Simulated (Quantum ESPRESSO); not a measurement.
# The valence band of MgSe as photoemission sees it, part 18 of 18

Wanted: projected DOS of MgSe, weighted into photoemission and X-ray emission spectra, at several levels of theory.

Quantum ESPRESSO 7.5; DFT, PBEsol, plane waves, ultrasoft GBRV pseudopotentials, scalar-relativistic (the session's first sound run).

So far. Step 6 (With spin–orbit coupling: self-consistent run): The run ends at a pressure of 0.06 GPa. Step 10 (Another volume: self-consistent run): The run ends at a pressure of 2.83 GPa.

The database entry behind the starting cell differs from later determinations by our own check (0.1 to 0.3 % short, probably kX units), so it need not match the best structure at ambient conditions.

### 19. Projected DOS and spectra

This step: DFT, PBEsol, plane waves, ultrasoft GBRV pseudopotentials, scalar-relativistic; changed: K_POINTS = [7, 7, 7], smearing = "mp", degauss = 0.01029 (Quantum ESPRESSO 7.5).

projwfc.x splits the states by atom and shell, which the spectra need, since each shell has its own cross section.

The input, projwfc.in:

```
&projwfc
  prefix = 'pes'
  outdir = './tmp'
  filpdos = 'pes'
  ngauss = 0
  degauss = 0.00735
  DeltaE = 0.05
  Emin = -28.8
  Emax = 19.2
/
```

Started as:

```bash
> OMP_NUM_THREADS=1 mpirun -n 4 projwfc.x -nk 4 -in projwfc.in > projwfc.out
```

What it wrote:

```text
[banner, memory and clock lines left out]
Program PROJWFC v.7.5 starts

          URL

     ./tmp/pes.save/

     IMPORTANT: XC functional enforced from input :
     Exchange-correlation= PBESOL
                           (   1   4  10   8   0   0   0)
     Any further DFT definition will be discarded
     Please, verify this is what you really want

     G-vector sticks info

     Gaussian broadening (read from input): ngauss,degauss=   0    0.007350

     Calling projwave ....

  Problem Sizes
  natomwfc =            9
  nbnd     =           16
  nkstot   =          104
  npwx     =         1211
  nkb      =           37

     Atomic states used for projection
     (read from pseudopotential files):

     state #   1: atom   1 (Se ), wfc  1 (l=0 m= 1)
     state #   2: atom   1 (Se ), wfc  2 (l=1 m= 1)
     state #   3: atom   1 (Se ), wfc  2 (l=1 m= 2)
     state #   4: atom   1 (Se ), wfc  2 (l=1 m= 3)
     state #   5: atom   2 (Mg ), wfc  1 (l=0 m= 1)
     state #   6: atom   2 (Mg ), wfc  2 (l=1 m= 1)
     state #   7: atom   2 (Mg ), wfc  2 (l=1 m= 2)
     state #   8: atom   2 (Mg ), wfc  2 (l=1 m= 3)
     state #   9: atom   2 (Mg ), wfc  3 (l=0 m= 1)

 k =   0.0000000000  0.0000000000  0.0000000000
==== e(   1) =   -68.85149 eV ====
     psi = 0.997*[#   5]+0.003*[#   9]
    |psi|^2 = 1.000
==== e(   2) =   -35.80687 eV ====
     psi = 0.333*[#   6]+0.333*[#   7]+0.333*[#   8]
    |psi|^2 = 1.000
==== e(   3) =   -35.80687 eV ====
     psi = 0.333*[#   6]+0.333*[#   7]+0.333*[#   8]
    |psi|^2 = 1.000
==== e(   4) =   -35.80687 eV ====
     psi = 0.333*[#   6]+0.333*[#   7]+0.333*[#   8]
    |psi|^2 = 1.000
==== e(   5) =    -6.84323 eV ====
     psi = 0.614*[#   1]+0.383*[#   9]+0.002*[#   5]
    |psi|^2 = 1.000
==== e(   6) =     6.13124 eV ====
     psi = 0.328*[#   2]+0.328*[#   3]+0.328*[#   4]
    |psi|^2 = 0.985
==== e(   7) =     6.13124 eV ====
     psi = 0.328*[#   2]+0.328*[#   3]+0.328*[#   4]
    |psi|^2 = 0.985
==== e(   8) =     6.13124 eV ====
     psi = 0.328*[#   2]+0.328*[#   3]+0.328*[#   4]
    |psi|^2 = 0.985
==== e(   9) =     8.62857 eV ====
     psi = 0.613*[#   9]+0.385*[#   1]
    |psi|^2 = 0.999
==== e(  10) =    13.47364 eV ====

    |psi|^2 = 0.000
==== e(  11) =    13.47364 eV ====

    |psi|^2 = 0.000
==== e(  12) =    13.47364 eV ====

    |psi|^2 = 0.000
==== e(  13) =    16.09648 eV ====

    |psi|^2 = 0.000
==== e(  14) =    16.09648 eV ====

    |psi|^2 = 0.000
==== e(  15) =    16.91893 eV ====

    |psi|^2 = 0.000
==== e(  16) =    17.32678 eV ====
     psi = 0.004*[#   2]+0.004*[#   3]+0.004*[#   4]
    |psi|^2 = 0.013

 k =   0.0505076272  0.0505076272 -0.0505076272
[...]
psi = 0.997*[#   5]+0.003*[#   9]
[...]
psi = 0.333*[#   6]+0.333*[#   7]+0.333*[#   8]
[...]
psi = 0.333*[#   6]+0.333*[#   7]+0.333*[#   8]
[...]
psi = 0.333*[#   6]+0.333*[#   7]+0.333*[#   8]
[...]
psi = 0.623*[#   1]+0.373*[#   9]+0.002*[#   5]
[...]
psi = 0.289*[#   2]+0.289*[#   3]+0.289*[#   4]+0.061*[#   9]+0.055*[#   1]

[...]
psi = 0.328*[#   2]+0.328*[#   3]+0.328*[#   4]
[...]
psi = 0.328*[#   2]+0.328*[#   3]+0.328*[#   4]
[...]
psi = 0.560*[#   9]+0.320*[#   1]+0.036*[#   2]+0.036*[#   3]+0.036*[#   4]

[...]
psi = 0.003*[#   2]+0.003*[#   3]+0.003*[#   4]+0.001*[#   9]
[...]
psi = 0.004*[#   2]+0.004*[#   3]+0.004*[#   4]
[...]
k =   0.1010152545  0.1010152545 -0.1010152545
[...]
psi = 0.996*[#   5]+0.002*[#   9]
[...]
psi = 0.333*[#   6]+0.333*[#   7]+0.333*[#   8]
[...]
psi = 0.651*[#   1]+0.342*[#   9]+0.002*[#   5]+0.002*[#   2]+0.002*[#   3]
          +0.002*[#   4]
[...]
psi = 0.257*[#   2]+0.257*[#   3]+0.257*[#   4]+0.111*[#   9]+0.099*[#   1]
          +0.002*[#   5]
[...]
psi = 0.512*[#   9]+0.239*[#   1]+0.055*[#   2]+0.055*[#   3]+0.055*[#   4]

[...]
psi = 0.027*[#   9]+0.014*[#   2]+0.014*[#   3]+0.014*[#   4]+0.009*[#   1]

[...]
psi = 0.005*[#   9]+0.005*[#   2]+0.005*[#   3]+0.005*[#   4]
[...]
k =   0.1515228817  0.1515228817 -0.1515228817
[...]
psi = 0.996*[#   5]+0.001*[#   2]+0.001*[#   3]+0.001*[#   4]
[...]
psi = 0.700*[#   1]+0.290*[#   9]+0.003*[#   2]+0.003*[#   3]+0.003*[#   4]
          +0.001*[#   5]
[...]
psi = 0.244*[#   2]+0.244*[#   3]+0.244*[#   4]+0.139*[#   9]+0.108*[#   1]
          +0.003*[#   5]
[...]
psi = 0.427*[#   9]+0.156*[#   1]+0.042*[#   2]+0.042*[#   3]+0.042*[#   4]

[...]
psi = 0.130*[#   9]+0.037*[#   2]+0.037*[#   3]+0.037*[#   4]+0.033*[#   1]

[...]
psi = 0.011*[#   9]+0.005*[#   2]+0.005*[#   3]+0.005*[#   4]+0.001*[#   1]

[...]
k =   0.2020305089  0.2020305089 -0.2020305089
[...]
psi = 0.995*[#   5]+0.002*[#   2]+0.002*[#   3]+0.002*[#   4]
[...]
psi = 0.771*[#   1]+0.216*[#   9]+0.003*[#   2]+0.003*[#   3]+0.003*[#   4]

[...]
psi = 0.239*[#   2]+0.239*[#   3]+0.239*[#   4]+0.170*[#   9]+0.093*[#   1]
          +0.003*[#   5]
[...]
psi = 0.315*[#   9]+0.088*[#   1]+0.026*[#   2]+0.026*[#   3]+0.026*[#   4]

[...]
psi = 0.288*[#   9]+0.061*[#   2]+0.061*[#   3]+0.061*[#   4]+0.046*[#   1]

[...]
psi = 0.006*[#   9]+0.002*[#   2]+0.002*[#   3]+0.002*[#   4]
[...]
psi = 0.001*[#   9]
[...]
k =   0.2525381361  0.2525381361 -0.2525381361
[...]
psi = 0.993*[#   5]+0.002*[#   2]+0.002*[#   3]+0.002*[#   4]
[...]
psi = 0.862*[#   1]+0.126*[#   9]+0.002*[#   2]+0.002*[#   3]+0.002*[#   4]

[...]
+0.004*[#   5]
[...]
+0.002*[#   5]
[...]
k =   0.3030457634  0.3030457634 -0.3030457634
[...]
psi = 0.992*[#   5]+0.003*[#   2]+0.003*[#   3]+0.003*[#   4]
[...]
psi = 0.951*[#   1]+0.039*[#   9]
[...]
+0.004*[#   5]
[...]
+0.003*[#   5]
[...]
+0.001*[#   5]
[...]
k =  -0.3535533906 -0.3535533906  0.3535533906
[...]
psi = 0.991*[#   5]+0.003*[#   2]+0.003*[#   3]+0.003*[#   4]
[...]
psi = 0.990*[#   1]
[...]
psi = 0.008*[#   1]
[...]
k =   0.1010152545 -0.0000000000  0.0000000000
[...]
psi = 0.997*[#   5]+0.002*[#   9]
[...]
k =   0.1515228817  0.0505076272 -0.0505076272
[...]
psi = 0.997*[#   5]+0.002*[#   9]
[...]
+0.002*[#   4]
[...]
+0.002*[#   5]
[...]
psi = 0.001*[#   2]+0.001*[#   3]+0.001*[#   4]+0.001*[#   9]
[...]
psi = 0.004*[#   2]+0.004*[#   3]+0.004*[#   4]+0.002*[#   9]
[...]
k =   0.2020305089  0.1010152545 -0.1010152545
[...]
psi = 0.996*[#   5]
[...]
+0.001*[#   5]
[...]
+0.002*[#   5]
[...]
psi = 0.006*[#   9]+0.004*[#   2]+0.004*[#   3]+0.004*[#   4]
[...]
k =   0.2525381361  0.1515228817 -0.1515228817
[...]
psi = 0.995*[#   5]+0.001*[#   2]+0.001*[#   3]+0.001*[#   4]
[...]
+0.003*[#   5]
[...]
psi = 0.004*[#   9]+0.002*[#   2]+0.002*[#   3]+0.002*[#   4]
[...]
k =   0.3030457634  0.2020305089 -0.2020305089
[...]
psi = 0.994*[#   5]+0.002*[#   2]+0.002*[#   3]+0.002*[#   4]
[...]
+0.004*[#   5]
[...]
k =   0.3535533906  0.2525381361 -0.2525381361
[...]
psi = 0.992*[#   5]+0.002*[#   2]+0.002*[#   3]+0.002*[#   4]
[...]
psi = 0.322*[#   2]+0.322*[#   3]+0.322*[#   4]+0.003*[#   1]
[...]
k =  -0.3030457634 -0.4040610178  0.4040610178
[...]
psi = 0.985*[#   1]+0.005*[#   9]
[...]
k =  -0.2525381361 -0.3535533906  0.3535533906
[...]
psi = 0.972*[#   1]+0.017*[#   9]
[...]
psi = 0.996*[#   5]+0.001*[#   9]
[...]
psi = 0.002*[#   9]
[...]
psi = 0.997*[#   5]+0.002*[#   9]
[...]
psi = 0.997*[#   5]+0.001*[#   9]
[...]
psi = 0.996*[#   5]
[...]
psi = 0.001*[#   9]
[...]
psi = 0.003*[#   9]
[...]
psi = 0.003*[#   9]
[...]
psi = 0.996*[#   5]
[...]
psi = 0.001*[#   9]
[...]
psi = 0.001*[#   9]
[...]
psi = 0.001*[#   9]
[...]
psi = 0.006*[#   9]
[...]
psi = 0.004*[#   9]+0.001*[#   1]
[...]
psi = 0.015*[#   9]+0.009*[#   1]
[...]
psi = 0.997*[#   5]
[...]
psi = 0.997*[#   5]
[...]
psi = 0.998*[#   5]
[...]
psi = 0.001*[#   9]
[...]
psi = 0.998*[#   5]
[...]
psi = 0.005*[#   9]+0.001*[#   1]
[...]
psi = 0.997*[#   5]+0.001*[#   9]
[...]
psi = 0.974*[#   1]+0.019*[#   9]
[...]
psi = 0.007*[#   2]+0.007*[#   
[... cut ...]
[...]
psi = 0.999*[#   5]
[...]
psi = 0.999*[#   5]
[...]
psi = 0.945*[#   1]+0.051*[#   9]
[...]
psi = 0.002*[#   9]
[...]
psi = 0.998*[#   5]
[...]
psi = 0.962*[#   1]+0.035*[#   9]
[...]
k =  -0.7071067812  0.0000000000  0.0000000000
[...]
psi = 0.999*[#   5]
[...]
psi = 0.946*[#   1]+0.052*[#   9]
[...]
psi = 0.929*[#   9]+0.050*[#   1]
[...]
k =   0.2020305089  0.1010152545  0.0000000000
[...]
psi = 0.996*[#   5]+0.001*[#   9]
[...]
k =   0.2525381361  0.1515228817 -0.0505076272
[...]
+0.003*[#   5]
[...]
k =   0.3030457634  0.2020305089 -0.1010152545
[...]
+0.003*[#   5]
[...]
k =   0.3535533906  0.2525381361 -0.1515228817
[...]
+0.003*[#   5]
[...]
+0.001*[#   5]
[...]
k =  -0.3030457634 -0.4040610178  0.5050762723
[...]
+0.003*[#   5]
[...]
psi = 0.190*[#   9]+0.025*[#   2]+0.025*[#   3]+0.025*[#   4]+0.002*[#   1]
          +0.001*[#   5]
[...]
psi = 0.353*[#   9]+0.053*[#   2]+0.053*[#   3]+0.053*[#   4]+0.008*[#   1]
          +0.002*[#   5]
[...]
k =  -0.2525381361 -0.3535533906  0.4545686450
[...]
psi = 0.992*[#   5]+0.002*[#   2]+0.002*[#   3]+0.002*[#   4]
[...]
psi = 0.333*[#   6]+0.333*[#   7]+0.333*[#   8]
[...]
psi = 0.333*[#   6]+0.333*[#   7]+0.333*[#   8]
[...]
psi = 0.333*[#   6]+0.333*[#   7]+0.333*[#   8]
[...]
psi = 0.988*[#   1]+0.001*[#   2]+0.001*[#   3]+0.001*[#   4]
[...]
psi = 0.279*[#   9]+0.238*[#   2]+0.238*[#   3]+0.238*[#   4]+0.003*[#   5]

[...]
psi = 0.316*[#   2]+0.316*[#   3]+0.316*[#   4]+0.005*[#   1]
[...]
psi = 0.325*[#   2]+0.325*[#   3]+0.325*[#   4]+0.004*[#   9]
[...]
psi = 0.008*[#   2]+0.008*[#   3]+0.008*[#   4]+0.005*[#   1]
[...]
psi = 0.254*[#   9]+0.031*[#   2]+0.031*[#   3]+0.031*[#   4]+0.002*[#   5]

[...]
psi = 0.004*[#   2]+0.004*[#   3]+0.004*[#   4]
[...]
psi = 0.425*[#   9]+0.060*[#   2]+0.060*[#   3]+0.060*[#   4]+0.003*[#   5]

[...]
psi = 0.005*[#   9]+0.002*[#   2]+0.002*[#   3]+0.002*[#   4]
[...]
psi = 0.014*[#   9]+0.003*[#   2]+0.003*[#   3]+0.003*[#   4]
[...]
k =   0.3030457634  0.1010152545  0.0000000000
==== e(   1) =   -68.85140 eV ====
     psi = 0.996*[#   5]+0.001*[#   2]+0.001*[#   3]+0.001*[#   4]
    |psi|^2 = 1.000
==== e(   2) =   -35.80837 eV ====
     psi = 0.333*[#   6]+0.333*[#   7]+0.333*[#   8]
    |psi|^2 = 1.000
==== e(   3) =   -35.80748 eV ====
     psi = 0.333*[#   6]+0.333*[#   7]+0.333*[#   8]
    |psi|^2 = 1.000
==== e(   4) =   -35.80726 eV ====
     psi = 0.333*[#   6]+0.333*[#   7]+0.333*[#   8]
    |psi|^2 = 1.000
==== e(   5) =    -6.30353 eV ====
     psi = 0.735*[#   1]+0.249*[#   9]+0.005*[#   2]+0.005*[#   3]+0.005*[#   4]

    |psi|^2 = 0.999
==== e(   6) =     3.49069 eV ====
     psi = 0.238*[#   2]+0.238*[#   3]+0.238*[#   4]+0.157*[#   9]+0.118*[#   1]
          +0.002*[#   5]
    |psi|^2 = 0.992
==== e(   7) =     5.10056 eV ====
     psi = 0.319*[#   2]+0.319*[#   3]+0.319*[#   4]
    |psi|^2 = 0.958
==== e(   8) =     5.47184 eV ====
     psi = 0.322*[#   2]+0.322*[#   3]+0.322*[#   4]+0.002*[#   1]+0.001*[#   9]

    |psi|^2 = 0.971
==== e(   9) =    10.7937
```

Elapsed: 1 s, on 4 MPI ranks of Arm Neoverse V2, shared host.

The run finished with changed settings (K_POINTS = [7, 7, 7], smearing = "mp" and degauss = 0.01029); it serves as a test.

Side by side:

| quantity | this run | sound run | difference |
| --- | --- | --- | --- |
| gap from the DOS mesh (eV) | 1.765 | 1.767 | -0.00200 |
| share of occupied states in no projected shell (of the occupied states in the window) | 0.0203 | 0.0204 | -1.0e-4 |

### 20. Outcome

```yaml
least_gap_on_the_mesh_and_the_path: 1.77 eV
strongest_listed_peak_within_13_ev_of_the_zero_at_1486p7_ev: 11.7 eV binding, mostly Se 4s
strongest_listed_peak_within_13_ev_of_the_zero_at_21p2_ev: 1.2 eV binding, mostly Se 4p
pbesol: gap 1.77 eV, highest Al Kα peak within 13 eV at 11.7 eV (Se 4s)
spin_orbit: gap 1.63 eV, highest Al Kα peak within 13 eV at 11.8 eV (Se 4s)
volume_x_0p96: gap 1.83 eV, highest Al Kα peak within 13 eV at 11.8 eV (Se 4s)
```

What this shows: MgSe is an insulator or semiconductor at the base level (gap 1.77 eV), and its valence spectrum changes with photon energy as the shells' cross sections do. At 21.2 eV the valence spectrum has its highest listed peaks within 10.2 eV at 1.2 eV (Se 4p) and 4.0 eV (Se 4p). At 1486.7 eV the valence spectrum has its highest listed peaks within 13 eV at 1.2 eV (Se 4p), 4.0 eV (Se 4p) and 11.7 eV (Se 4s). The shell named is the one with most of the intensity, cross sections included, not always the one with most states there. In the main run, from 1486.7 eV towards hard X-rays the Se 4s share grows by 23 points, as its cross section falls more slowly with photon energy than those of the shells it gains on. With spin-orbit coupling on, the gap moves from 1.77 to 1.63 eV. With spin-orbit coupling on, the gap on the path moves from 1.77 to 1.63 eV. With volume scaled by 0.96, the gap moves from 1.77 to 1.83 eV. With volume scaled by 0.96, the gap on the path moves from 1.77 to 1.83 eV. At 21.2 eV the area is led by Se 4p (99 %), at 8047.8 eV by Se 4s (57 %), a shell that the model's window at 21.2 eV leaves out. These are Kohn–Sham levels; self-energy shifts and satellites are missing. Each run has its own recipe for the spectra (widths, photon energies, in some runs the light), so peak heights and places can differ between runs for that reason too. Semilocal Kohn–Sham gaps are too small as a rule.

[Logs are printed without paths, hosts, clocks, repeated set-up lines and the standing remarks that a program may print on its own settings, such as how far it seeks lower states.]

[Hosts, paths, dates, database ids (printed as entryN), source tags and the programs' standing remarks are cut or masked in the printed files.]

[Maps of the electrostatic potential energy from the unnamed code leave out the sawtooth potential of an applied field or a dipole correction, so their vacuum need not be flat; work functions include it.]

[Peak lists hold at most the 14 tallest peaks of each spectrum; further lines can be left out.]
